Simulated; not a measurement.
# CaGaSiH: complex band structure

Aim: the decay constants that govern tunnelling through CaGaSiH.

Calculated with an electronic-structure code; PBE DFT, plane waves, PAW files, in the first sound run; inputs show where later runs differ.

**1. The starting structure**

It takes space group P3m1 (No. 156, trigonal). The conventional cell has a = 4.091 Å, b = 4.091 Å, c = 4.763 Å, α = 90.00°, β = 90.00°, γ = 120.00°. Ca has 3 H at 2.39 Å and 3 Si at 3.14 Å and 3 Ga at 3.17 Å nearest. Nearest to Ga lie 1 H at 1.75 Å and 3 Si at 2.43 Å. Nearest to Si lie 3 Ga at 2.43 Å and 3 Ca at 3.14 Å. Nearest to H lie 1 Ga at 1.75 Å and 3 Ca at 2.39 Å. Farther neighbours are not listed.

Structure file:

```cif
data_structure
_symmetry_space_group_name_H-M 'P3m1'
_symmetry_Int_Tables_number 156
_cell_length_a 4.0911
_cell_length_b 4.0911
_cell_length_c 4.7628
_cell_angle_alpha 90.000
_cell_angle_beta 90.000
_cell_angle_gamma 120.000
_cell_volume 69.04
loop_
_atom_site_label
_atom_site_type_symbol
_atom_site_symmetry_multiplicity
_atom_site_Wyckoff_symbol
_atom_site_fract_x
_atom_site_fract_y
_atom_site_fract_z
_atom_site_occupancy
Ca1 Ca 1 a 0.00000 0.00000 0.00000 1
Ga1 Ga 1 c 0.66667 0.33333 0.55680 1
Si1 Si 1 b 0.33333 0.66667 0.43370 1
H1 H 1 c 0.66667 0.33333 0.92500 1
```

**2. The bulk crystal and its band edges**

The energy window and the wavevectors of the next steps follow from the band edges, so these are searched first, off the mesh as well.

The input, input.yaml:

```yaml
crystal:
  lattice:
    - [4.0911004075, 0.0, 0.0]
    - [-2.0455502038, 3.5429968824, 0.0]
    - [0.0, 0.0, 4.7628]
  atoms:
    - { symbol: Ca, position: [0.0, 0.0, 0.0] }
    - { symbol: Ga, position: [0.6666666667, 0.3333333333, 0.5568] }
    - { symbol: Si, position: [0.3333333333, 0.6666666667, 0.4337] }
    - { symbol: H, position: [0.6666666667, 0.3333333333, 0.925] }
kpoints:
  mp_grid: { grid: [6, 6, 5] }
  band_path: { path: [VBM, CBM], npoints: 30 }
scf:
  occupations: { method: fixed }
hamiltonian:
  xc: pbe
output:
  eigenvalues: true
```

Started as:

```sh
> dft run input.yaml --threads 2 --pin off --max-ram 4096MiB --backend cpu --events-out ev --progress --plain --runs-dir out
```

Numbers of over 12 decimals in the logs are rounded to 6 here.

The program printed:

```text
Engine: dft, aarch64-unknown-linux-gnu
Pseudopotentials: kind: paw
Pseudopotential: Ca, paw, valence charge 10, recommended cutoff 420 eV (normal), Ca.paw
Pseudopotential: Ga, paw, valence charge 13, recommended cutoff 420 eV (normal), Ga.paw
Pseudopotential: Si, paw, valence charge 4, recommended cutoff 420 eV (normal), Si.paw
Pseudopotential: H, paw, valence charge 1, recommended cutoff 420 eV (normal), H.paw
Functional definition: PBE
  parameter kappa = 0.804
  parameter beta = 0.066725
  exchange = pbe_x(kappa = kappa, mu = beta*pi^2/3)
  correlation = pbe_c(beta = beta)
Crystal: 4 atoms, lattice volume = 69.036 Å³
Basis set: ecut = 420 eV, 1347 PW (Γ)
Bands: 18, of which v1, the nominal top of the filled ones, is band 14 counted from 1 (13 counted from 0)
Symmetry: 6 space group operations
Space group: P3m1 (ITA 156), of the structure as read, at distance tolerance 4.1e-5 Å
k-points: 27 of 180 (time reversal used)
Non-local potential: Ca, projectors of the file, l = 0: 3, l = 1: 2, l = 2: 2
Non-local potential: Ga, projectors of the file, l = 0: 2, l = 1: 2, l = 2: 3, l = 3: 1
Non-local potential: Si, projectors of the file, l = 0: 2, l = 1: 2, l = 2: 2
Non-local potential: H, projectors of the file, l = 0: 2, l = 1: 1
PAW form: soft (Blöchl's): semilocal exchange-correlation on the pseudo side does not see the compensation charge
PAW one-centre angular grid: Ca, 110 points (default); XC on 64 Gauss nodes
PAW one-centre angular grid: Ga, 590 points (default); XC on 64 Gauss nodes
PAW one-centre angular grid: Si, 110 points (default); XC on 64 Gauss nodes
PAW one-centre angular grid: H, 110 points (default); XC on 64 Gauss nodes
Initial density: superposition of atomic densities (neutral atoms: chi_scale 0, normalization atom), corrected by the library's trained network
Initial wavefunctions: pseudopotential atomic-orbital guess
Functional: x = pbe(κ = 0.804, μ = 0.219515), c = pbe(β = 0.066725)
SCF iter   1: F=—  HF=-6253.050465 eV  |F-HF|=—  |Δ(HF+E_count)|=         —  Δρ=3.04e-3  dr2=6.78e-3  ethr=1.77e-3  ⟨swp⟩=4.3  Hψ=2180  notcnv=0  defer=33
preconditioner: auto → Resta (q_TF=auto, 2.347 Å⁻¹)  ε∞=3.3  [insulator: Δε(μ)=0.472 eV  Ē_g=15.185 eV  n_scr=20 (ndim 8)  ℏωp=22.8 eV  f_vac=0.000  ε∞_Penn≈3.3]
SCF iter   2: F=—  HF=-6253.050175 eV  |F-HF|=—  |Δ(HF+E_count)|=   2.90e-4  Δρ=1.76e-3  dr2=2.30e-3  ethr=2.42e-5  ⟨swp⟩=2.1  Hψ=848  notcnv=0  defer=53
SCF iter   3: F=—  HF=-6253.050199 eV  |F-HF|=—  |Δ(HF+E_count)|=   2.36e-5  Δρ=5.68e-4  dr2=2.60e-4  ethr=8.22e-6  ⟨swp⟩=2.3  Hψ=820  notcnv=0  defer=53
SCF iter   4: F=—  HF=-6253.050053 eV  |F-HF|=—  |Δ(HF+E_count)|=   1.46e-4  Δρ=1.74e-4  dr2=3.39e-5  ethr=9.29e-7  ⟨swp⟩=2.0  Hψ=812  notcnv=0  defer=53
SCF iter   5: F=—  HF=-6253.050051 eV  |F-HF|=—  |Δ(HF+E_count)|=   1.96e-6  Δρ=8.39e-5  dr2=6.14e-6  ethr=1.21e-7  ⟨swp⟩=2.0  Hψ=756  notcnv=0  defer=16
SCF iter   6: F=—  HF=-6253.050053 eV  |F-HF|=—  |Δ(HF+E_count)|=   1.59e-6  Δρ=1.84e-5  dr2=2.36e-7  ethr=2.19e-8  ⟨swp⟩=2.8  Hψ=814  notcnv=0  defer=20
SCF iter   7: F=-6253.050053 eV  HF=-6253.050053 eV  |F-HF|=7.40e-9  |Δ(HF+E_count)|=   1.61e-7  Δρ=4.35e-6  dr2=2.21e-8  ethr=3.57e-10  ⟨swp⟩=5.4  Hψ=2218  notcnv=0
SCF 1 converged in 7 iterations: F = -6253.050053 eV  dr2 = 2.21e-8
  greatest PAW one-centre occupation: 0.995 electrons in one spin orbital (limit 2), on the Ca atom at site 0 (counted from 0), in its partial waves of l = 0
NSCF: frozen V_eff on 34 k-points
NSCF: frozen V_eff on 34 k-points
[...]
SCF converged after 7 iterations
Free energy (F): -6253.050053 eV
Harris-Foulkes:  -6253.050053 eV  (|F-HF|=7.40e-9)
Internal energy: -6253.050053 eV  (E = F + TS)
E sigma→0 (E₀):  -6253.050053 eV
Fermi energy:    7.784549 eV
--- Per-component energies (eV) ---
  E_band       = -188.577373
  E_kinetic    = 447.798943
  E_local      = -2899.292965  (includes V_loc(G=0)·N_el)
  E_nonlocal   = 514.113655
  E_hartree    = 1256.955207
  E_xc         = -271.411216
  E_vxc        = -288.815906  (∫ρ·V_xc dr)
  E_paw        = -3358.932898  (= ΣΔE_a)
  E_vpaw       = -476.291068  (= ΣTr[D̂ρ^β])
  E_aug_tail   = -0.001334  (compensation charges beyond the density's cutoff)
  E_ewald      = -1942.279444
  E_smearing   = -0.000000  (= −TS)
  E_closure    = -0.000000  (closes the sum)
  Σ components = -6253.050053   (vs F -6253.050053, Δ=0.00e0)
--- Band table (eV; the first three rows and the last of 27) ---
  k-point 0: bands = [... 10 lower, 3.2717, 5.7553, 7.2073, 7.2073, 9.0819, 10.9066, 10.9066, 11.4596]
  k-point 1: bands = [... 10 lower, 2.3877, 6.6524, 7.3584, 7.3584, 9.3187, 10.1237, 10.1237, 11.1698]
  k-point 2: bands = [... 10 lower, 1.3442, 7.6782, 7.6782, 7.7845, 9.5224, 9.5224, 9.5402, 10.4874]
  k-point 26: bands = [... 10 lower, 0.6020, 3.3623, 4.2045, 6.1468, 9.7798, 11.3154, 11.5095, 11.8011]
```

The job ended after 14 s (2 threads of Arm Neoverse N1, shared host; peak memory 0.33 GiB).

This step gave:

```
free energy         : -6253.0501 eV
Fermi energy        : 7.785 eV
gap on the k-mesh   : 0.4850 eV
gap on path         : 0.2624 eV, by band count; negative where bands overlap
direct gap on path  : 1.322 eV
edge places on path : 0, 1.105 1/A along the path
```

The electronic bands at the labelled points (eV, zero at the Fermi level (highest filled level under fixed occupations); # counts the bands kept):

| point | #1 | #2 | #3 | #4 | #5 | #6 | #7 | #8 |
| --- | --- | --- | --- | --- | --- | --- | --- | --- |
| VBM | -6.61 | -0.04 | -0.04 | 0.22 | 1.64 | 1.64 | 1.69 | 2.59 |
| halfway | -5.48 | -3.40 | -1.33 | -1.16 | 1.72 | 2.31 | 3.23 | 3.65 |
| CBM | -7.01 | -3.25 | -1.77 | -0.84 | 0.48 | 1.65 | 2.60 | 2.80 |

The electronic bands as a text plot (rows in eV, shown from -7.0 to 2.6 only; labels by their first letter):

```
    2.4 |*       ***********************
    2.0 |   *******  ***********        ******************
    1.6 |************           *************             *******
    1.2 |                                    ********
    0.8 |                                            *******
    0.4 |***                                                *****
    0.0 |**********
   -0.4 |   ***************
   -0.8 |       ***    ***********                        *******
   -1.2 |          **        *****************************
   -1.6 |            ****               *************************
   -2.0 |                **
   -2.4 |                  ***
   -2.8 |                     **
   -3.2 |                       ******               ************
   -3.6 |                             ***************
   -4.0 |
   -4.4 |
   -4.8 |
   -5.2 |
   -5.6 |                     *****************
   -6.0 |              *******                 ******
   -6.4 | *************                              ****
   -6.8 |*                                               ********
         V                                                      C
```

The searched edges give 0.262 eV, under the 0.485 eV of the mesh, which misses an edge.

**3. Decaying states in the gap, plane (100), k-mesh 6×5×6**

This step: PBE DFT, plane waves, PAW files; complex bands by layer matching along the plane's normal.

The same crystal is laid in a cell whose first two vectors span the (100) plane (indices of the standard conventional cell, whose axes can be ordered otherwise than in the bulk input). At fixed energy and wavevector in the plane the solver finds all kz, real and complex. A few wavevectors are listed, (0, 0), (-0.5, 0) and (0, -0.5) in units of the plane's reciprocal vectors; the slowest state needn't be among them.

The input, input.yaml:

```yaml
crystal:
  lattice:
    - [4.0911004075, 0.0, 0.0]
    - [0.0, 4.7628, 0.0]
    - [2.0455502038, 0.0, 3.5429968824]
  atoms:
    - { symbol: Ca, position: [0.0, 0.0, 0.0] }
    - { symbol: Ga, position: [0.6666666667, 0.4432, 0.6666666667] }
    - { symbol: Si, position: [0.3333333333, 0.5663, 0.3333333333] }
    - { symbol: H, position: [0.6666666667, 0.075, 0.6666666667] }
kpoints:
  mp_grid: { grid: [6, 5, 6] }
scf:
  occupations: { method: fixed }
hamiltonian:
  xc: pbe
output:
  eigenvalues: true
  transmission:
    leads: [[0, 0]]
    kpoints: [[0.0, 0.0], [-0.5, 0.0], [0.0, -0.5]]
    e_range: [-1.0, 1.26]
    de: 0.06
```

The program printed:

```text
[...]
Crystal: 4 atoms, lattice volume = 69.036 Å³
Basis set: ecut = 420 eV, 1347 PW (Γ)
Bands: 18, of which v1, the nominal top of the filled ones, is band 14 counted from 1 (13 counted from 0)
Symmetry: 6 space group operations
[...]
k-points: 27 of 180 (time reversal used)
[...]
SCF iter   1: F=—  HF=-6253.050610 eV  |F-HF|=—  |Δ(HF+E_count)|=         —  Δρ=3.03e-3  dr2=6.77e-3  ethr=1.77e-3  ⟨swp⟩=4.3  Hψ=2184  notcnv=0  defer=33
[...]
SCF iter   7: F=-6253.050053 eV  HF=-6253.050053 eV  |F-HF|=5.79e-9  |Δ(HF+E_count)|=   1.30e-7  Δρ=4.11e-6  dr2=1.91e-8  ethr=3.57e-10  ⟨swp⟩=5.4  Hψ=2227  notcnv=0
SCF 1 converged in 7 iterations: F = -6253.050053 eV  dr2 = 1.91e-8
[...]
transmission: 5 of 15 steps passed
transmission: 10 of 15 steps passed
transmission: 15 of 15 steps passed
SCF converged after 7 iterations
Free energy (F): -6253.050053 eV
[...]
Internal energy: -6253.050053 eV  (E = F + TS)
E sigma→0 (E₀):  -6253.050053 eV
Fermi energy:    7.784546 eV
[...]
--- Band table (eV; the first three rows and the last of 27) ---
  k-point 0: bands = [... 10 lower, 3.2717, 5.7553, 7.2073, 7.2073, 9.0819, 10.9066, 10.9066, 11.4597]
  k-point 1: bands = [... 10 lower, 3.1033, 5.6624, 6.0297, 6.8253, 9.3950, 10.8023, 10.8590, 11.0638]
  k-point 2: bands = [... 10 lower, 2.0160, 4.6949, 6.2464, 6.5126, 8.6037, 9.9315, 10.5168, 10.7064]
  k-point 26: bands = [... 10 lower, 0.6020, 3.3623, 4.2045, 6.1468, 9.7798, 11.3154, 11.5095, 11.8011]
--- Transmission ---
  basis      : 167 plane waves across, 5 finite elements along
  points     : 3, as listed
  energies   : 38 from -1.000000 to 1.220000 eV about the Fermi level, 0.060000 eV apart; the leads are filled to 0.242496 eV, and channels, transmission and decay are at 0.260000 eV
  crystal 0  : Ga1H1Ca1Si1, at the sites [0, 0], period 3.5430 Å: whole cells are its period
    offset         : up to 0.0000 Å between an atom of the period and one for which it stands
    channels       : 0.000000e0 a spin
    conductance    : none, the energies end too early or step too widely for 300 K: set another output.transmission.e_range or a lower de, or, where they end at an eighth of basis.ecutwfc, a higher one
    slowest decay  : 0.0575 /Å at (0.0000, -0.5000)
```

The job ended after 29 s (2 threads; peak memory 0.46 GiB; 55 s of CPU time).

This step gave:

```yaml
level_to_which_the_leads_are_filled: 0.2425 eV from the Fermi level
decay_constant_at_the_filling_level_zone_centre: 0.1134 Å⁻¹
decay_constant_at_the_filling_level_slowest_listed_point: 0.0575 Å⁻¹
```

K parallel (0, 0); values up to 1.5 1/Å, a degenerate pair printed once or twice; energies at which all values exceed this have no row. Im kz of the slowest decaying states against energy, zero at the highest filled level on the SCF mesh:

```csv
energy (eV),decay 1 (Å⁻¹),decay 2 (Å⁻¹),decay 3 (Å⁻¹),decay 4 (Å⁻¹)
-1.000,0.494,0.992,1.00,1.01
-0.820,0.0479,0.479,0.972,0.978
-0.700,0.126,0.469,0.958,0.959
-0.520,0.0398,0.101,0.173,0.453
-0.340,0.0765,0.195,0.197,0.435
-0.220,0.0901,0.200,0.235,0.422
-0.040,0.103,0.197,0.276,0.402
0.020,0.106,0.193,0.287,0.394
0.080,0.109,0.187,0.297,0.387
0.260,0.113,0.157,0.322,0.362
0.440,0.0795,0.114,0.335,0.342
0.560,0.111,0.316,0.352,0.730
0.740,0.104,0.293,0.365,0.690
0.920,0.0919,0.283,0.375,0.646
1.040,0.0792,0.280,0.380,0.615
1.220,0.0461,0.273,0.387,0.562
```

K parallel (0, 0). Re kz of states that move upwards against energy, zero at the highest filled level on the SCF mesh:

```csv
energy (eV),channel 1 (Å⁻¹),channel 2 (Å⁻¹),channel 3 (Å⁻¹)
-1.000,-0.315,-0.124,0.728
-0.880,-0.257,-0.101,0.810
-0.760,-0.193,-0.0762,-
-0.700,-0.155,-0.0614,-
-0.580,-0.0224,-0.00877,-
-0.460,-,-,-
-0.340,-,-,-
-0.280,-,-,-
-0.160,-,-,-
-0.040,-,-,-
0.020,-,-,-
0.080,-,-,-
0.140,-,-,-
0.260,-,-,-
0.380,-,-,-
0.500,-0.838,-,-
0.560,-0.773,-,-
0.680,-0.683,-,-
0.800,-0.603,-,-
0.920,-0.534,-,-
0.980,-0.505,-,-
1.100,-0.454,-,-
1.220,-0.411,-,-
```

K parallel (-0.5, 0); values up to 1.5 1/Å, a degenerate pair printed once or twice; energies at which all values exceed this have no row. Im kz of the slowest decaying states against energy, zero at the highest filled level on the SCF mesh:

| energy (eV) | decay 1 (Å⁻¹) | decay 2 (Å⁻¹) | decay 3 (Å⁻¹) | decay 4 (Å⁻¹) |
| --- | --- | --- | --- | --- |
| -1.000 | 0.146 | 0.257 | 0.653 | 1.26 |
| -0.940 | 0.137 | 0.149 | 0.646 | 1.26 |
| -0.820 | 0.105 | 0.177 | 0.632 | 1.25 |
| -0.760 | 0.142 | 0.249 | 0.625 | 1.24 |
| -0.640 | 0.147 | 0.334 | 0.610 | 1.23 |
| -0.580 | 0.147 | 0.359 | 0.603 | 1.22 |
| -0.460 | 0.146 | 0.393 | 0.587 | 1.21 |
| -0.400 | 0.144 | 0.405 | 0.579 | 1.21 |
| -0.280 | 0.140 | 0.422 | 0.563 | 1.20 |
| -0.220 | 0.137 | 0.429 | 0.555 | 1.19 |
| -0.100 | 0.130 | 0.437 | 0.537 | 1.18 |
| -0.040 | 0.126 | 0.439 | 0.528 | 1.18 |
| 0.020 | 0.121 | 0.441 | 0.518 | 1.17 |
| 0.080 | 0.115 | 0.442 | 0.508 | 1.16 |
| 0.140 | 0.108 | 0.442 | 0.498 | 1.16 |
| 0.260 | 0.0907 | 0.440 | 0.476 | 1.15 |
| 0.320 | 0.0792 | 0.438 | 0.465 | 1.14 |
| 0.440 | 0.0430 | 0.433 | 0.440 | 1.13 |
| 0.500 | 0.426 | 0.429 | 1.12 | - |
| 0.620 | 0.397 | 0.420 | 1.11 | - |
| 0.680 | 0.380 | 0.415 | 1.10 | - |
| 0.800 | 0.343 | 0.403 | 1.09 | - |
| 0.860 | 0.321 | 0.395 | 1.08 | - |
| 0.980 | 0.265 | 0.379 | 1.07 | - |
| 1.040 | 0.225 | 0.370 | 1.06 | - |
| 1.160 | 0.105 | 0.348 | 1.05 | - |
| 1.220 | 0.137 | 0.336 | 1.04 | - |

K parallel (0, -0.5); values up to 1.5 1/Å, a degenerate pair printed once or twice; energies at which all values exceed this have no row. Im kz of the slowest decaying states against energy, zero at the highest filled level on the SCF mesh:

```
energy (eV)  decay 1 (Å⁻¹)  decay 2 (Å⁻¹)  decay 3 (Å⁻¹)  decay 4 (Å⁻¹)
     -1.000          0.567          0.940          0.974           1.02
     -0.820          0.559          0.918          0.950          0.990
     -0.700          0.553          0.902          0.933          0.973
     -0.520          0.544          0.878          0.908          0.946
     -0.340          0.535          0.853          0.882          0.917
     -0.220          0.528          0.836          0.864          0.897
     -0.040          0.518          0.809          0.836          0.866
      0.020         0.0293         0.0576          0.515          0.800
      0.080         0.0414         0.0813          0.512          0.791
      0.260         0.0575          0.121          0.501          0.762
      0.440         0.0765          0.119          0.142          0.490
      0.560         0.0806          0.144          0.150          0.483
      0.740         0.0839          0.155          0.168          0.473
      0.920         0.0836          0.153          0.182          0.468
      1.040         0.0814          0.148          0.187          0.477
      1.220         0.0748          0.134          0.186          0.379
```

K parallel (0, -0.5). Re kz of states that move upwards against energy, zero at the highest filled level on the SCF mesh:

| energy (eV) | channel 1 (Å⁻¹) | channel 2 (Å⁻¹) | channel 3 (Å⁻¹) |
| --- | --- | --- | --- |
| -1.000 | -0.421 | -0.345 | -0.160 |
| -0.880 | -0.388 | -0.309 | -0.146 |
| -0.760 | -0.355 | -0.275 | -0.131 |
| -0.700 | -0.339 | -0.258 | -0.124 |
| -0.580 | -0.306 | -0.224 | -0.109 |
| -0.460 | -0.274 | -0.190 | -0.0936 |
| -0.340 | -0.242 | -0.154 | -0.0768 |
| -0.280 | -0.225 | -0.135 | -0.0677 |
| -0.160 | -0.191 | -0.0926 | -0.0467 |
| -0.040 | -0.153 | -0.0173 | -0.00879 |
| 0.020 | -0.133 | - | - |
| 0.080 | -0.110 | - | - |
| 0.140 | -0.0828 | - | - |
| 0.260 | - | - | - |
| 0.380 | - | - | - |
| 0.500 | - | - | - |
| 0.560 | - | - | - |
| 0.680 | - | - | - |
| 0.800 | - | - | - |
| 0.920 | - | - | - |
| 0.980 | - | - | - |
| 1.100 | - | - | - |
| 1.220 | - | - | - |

At the listed wavevectors the last open channel is at +0.20 eV and the next at +0.50 eV on the grid. At +0.26 eV, the grid energy nearest the filling level (the middle of the gap on the SCF mesh), the slowest state at the listed wavevectors decays with κ = 0.0575 Å⁻¹, its amplitude falling by e over 17 Å. Through 1 nm of this crystal that state's transmission falls by exp(−2 × 0.0575 Å⁻¹ × 10 Å) = 0.32.

(Part 1 of 2 ends here.)

[Logs are printed without paths, hosts, clocks, repeated set-up lines and the standing remarks that a program may print on its own settings, such as how far it seeks lower states.]

[Hosts, paths, dates, database ids (printed as entryN), source tags and the programs' standing remarks are cut or masked in the printed files.]
